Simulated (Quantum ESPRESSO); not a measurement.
## E(M) of MnNi3

Aim: the energy of MnNi3 as a function of the total spin moment of its primitive cell.

Calculated with Quantum ESPRESSO 7.5; PBE; plane waves with GBRV 1.5 PBE potentials, no spin-orbit coupling.

This is a report of a sequence of runs, with most program output left out.

### 1. Set-up

It takes space group Pm-3m (No. 221, cubic). The conventional cell has a = 3.593 Å, b = 3.593 Å, c = 3.593 Å, α = 90.00°, β = 90.00°, γ = 90.00°. Nearest to Mn lie 12 Ni at 2.54 Å. Ni has 4 Mn at 2.54 Å and 8 Ni at 2.54 Å nearest. Farther neighbours are not listed.

The cell comes from the Crystallography Open Database.

### 2. The free run

The input, pw.in:

```
&CONTROL
  calculation = 'scf'
  prefix = 'pwscf'
  outdir = './tmp'
  pseudo_dir = './pseudo'
  disk_io = 'nowf'
/
&SYSTEM
  ibrav = 0
  nat = 4
  ntyp = 2
  ecutwfc = 40
  ecutrho = 280
  nbnd = 48
  occupations = 'smearing'
  smearing = 'fd'
  degauss = 0.00734986
  nspin = 2
  starting_magnetization(1) = 0.2333
  starting_magnetization(2) = 0.0556
/
&ELECTRONS
  conv_thr = 8d-09
  electron_maxstep = 150
  mixing_beta = 0.3
/
ATOMIC_SPECIES
Mn     54.9380 mn_pbe_v1.5.uspp.F.UPF
Ni     58.6934 ni_pbe_v1.4.uspp.F.UPF
CELL_PARAMETERS bohr
   6.7897859658    0.0000000000    0.0000000000
   0.0000000000    6.7897859658    0.0000000000
   0.0000000000    0.0000000000    6.7897859658
ATOMIC_POSITIONS crystal
Mn      0.0000000000    0.0000000000    0.0000000000
Ni      0.0000000000    0.5000000000    0.5000000000
Ni      0.5000000000    0.0000000000    0.5000000000
Ni      0.5000000000    0.5000000000    0.0000000000
K_POINTS automatic
8 8 8 0 0 0
```

Run with:

```sh
$ OMP_NUM_THREADS=1 mpirun -n 2 pw.x -nk 2 -in pw.in > pw.out
```

Wall time 41 s (2 MPI ranks of Intel Xeon 6975P-C (Granite Rapids), shared host); peak memory 0.29 GiB; 82 s of CPU time.

Spin moment in the atom's sphere by atom:

```tsv
atom	spin moment in the atom's sphere (μB)
Mn1	3.23
Ni2	0.57
Ni3	0.57
Ni4	0.57
```

This step gave:

| Item | Value |
| --- | --- |
| smearing term TS | 0.1377 eV |
| magnetization | 4.916 μB |
| absolute magnetization | 5.359 μB |
| final state | ferromagnetic |

### 3. Moment fixed at 0 μB

The two spin channels are filled to separate Fermi energies, so that the total moment meets the target. Half of the up one less the down one is the slope dE/dM.

Changes to pw.in since step 2:

```diff
@@ -18,4 +18,5 @@
   nspin = 2
-  starting_magnetization(1) = 0.2333
-  starting_magnetization(2) = 0.0556
+  starting_magnetization(1) = 0.0117
+  starting_magnetization(2) = 0.0028
+  tot_magnetization = 0
 /
```

Wall time 46 s (2 MPI ranks); peak memory 0.24 GiB; 91 s of CPU time.

Read from the output:

| Quantity | Value |
| --- | --- |
| magnetization | 0 μB |
| absolute magnetization | 0 μB |
| half the difference of the two Fermi energies | -0.1 meV |
| largest moment | 0 μB |

### 4. Moment fixed at 1.219 μB

Changes to pw.in since step 3:

```diff
@@ -13,3 +13,3 @@
   ecutrho = 280
-  nbnd = 48
+  nbnd = 49
   occupations = 'smearing'
@@ -18,5 +18,5 @@
   nspin = 2
-  starting_magnetization(1) = 0.0117
-  starting_magnetization(2) = 0.0028
-  tot_magnetization = 0
+  starting_magnetization(1) = 0.0438
+  starting_magnetization(2) = 0.0104
+  tot_magnetization = 1.219
 /
```

The job ended after 50 s (2 MPI ranks; peak memory 0.29 GiB).

Spin moment in the atom's sphere by atom:

```tsv
atom	spin moment in the atom's sphere (μB)
Mn1	1.98
Ni2	-0.27
Ni3	-0.27
Ni4	-0.27
```

This step gave:

* magnetization: 1.219 μB
* absolute magnetization: 2.937 μB
* half the difference of the two Fermi energies: -301.7 meV

### 5. Moment fixed at 2.439 μB

Changes to pw.in since step 4:

```diff
@@ -18,5 +18,5 @@
   nspin = 2
-  starting_magnetization(1) = 0.0438
-  starting_magnetization(2) = 0.0104
-  tot_magnetization = 1.219
+  starting_magnetization(1) = 0.0876
+  starting_magnetization(2) = 0.0208
+  tot_magnetization = 2.439
 /
```

Elapsed: 41 s, on 2 MPI ranks; peak memory 0.23 GiB; 81 s of CPU time.

This step gave:

| Quantity | Value |
| --- | --- |
| magnetization | 2.439 μB |
| absolute magnetization | 3.537 μB |
| half the difference of the two Fermi energies | -355.3 meV |
| largest moment | 2.842 μB |

### 6. The curve

The runs not shown differ in the target, the start and the number of states alone. The point at 4.92 μB is the free run, entered with slope zero.

The energy over the lowest by total spin moment:

```tsv
total spin moment (μB a cell)	energy over the lowest (meV a cell)
0.00	1076
1.22	769
2.44	354
3.66	78.9
4.88	0.128
4.92	0
6.10	164
7.32	895
```

Table of dE/dM by total spin moment:

```tsv
total spin moment (μB a cell)	dE/dM (meV/μB)
0.00	-0.0728
1.22	-302
2.44	-355
3.66	-92.8
4.88	-6.47
4.92	0
6.10	317
7.32	874
```

Table of largest site moment by total spin moment:

```tsv
total spin moment (μB a cell)	largest site moment (μB)
0.00	7.1e-4
1.22	1.98
2.44	2.84
3.66	3.11
4.88	3.23
4.92	3.23
6.10	3.44
7.32	3.66
```

### 7. Outcome

```json
{
  "moment of the free run": "4.92 μB a cell",
  "energy at zero total moment": "1076 meV a cell over the lowest",
  "ΔE/ΔM² from the lowest point to 6.10 and to 3.66 μB": "118 and 50 meV/μB²"
}
```

What this shows: At zero total moment the site moments vanish, so the 1076 meV a cell is the energy of forming them. The points show one minimum alone. All runs start parallel; opposed orders may lie lower. Energies are free energies at an electronic temperature of 1160 K, which lowers moments and differences where the moments are itinerant.

[Logs and program files are shortened in this print: banners, set-up blocks, solver, clock and traceback lines can be left out without a mark of their own.]

[Logs are printed without paths, hosts, clocks, repeated set-up lines and the standing remarks that a program may print on its own settings, such as how far it seeks lower states.]

[Hosts, paths, dates, database ids (printed as entryN), source tags and the programs' standing remarks are cut or masked in the printed files.]

[Where a cell is said to come from a database of computed structures, the database is the Materials Project.]
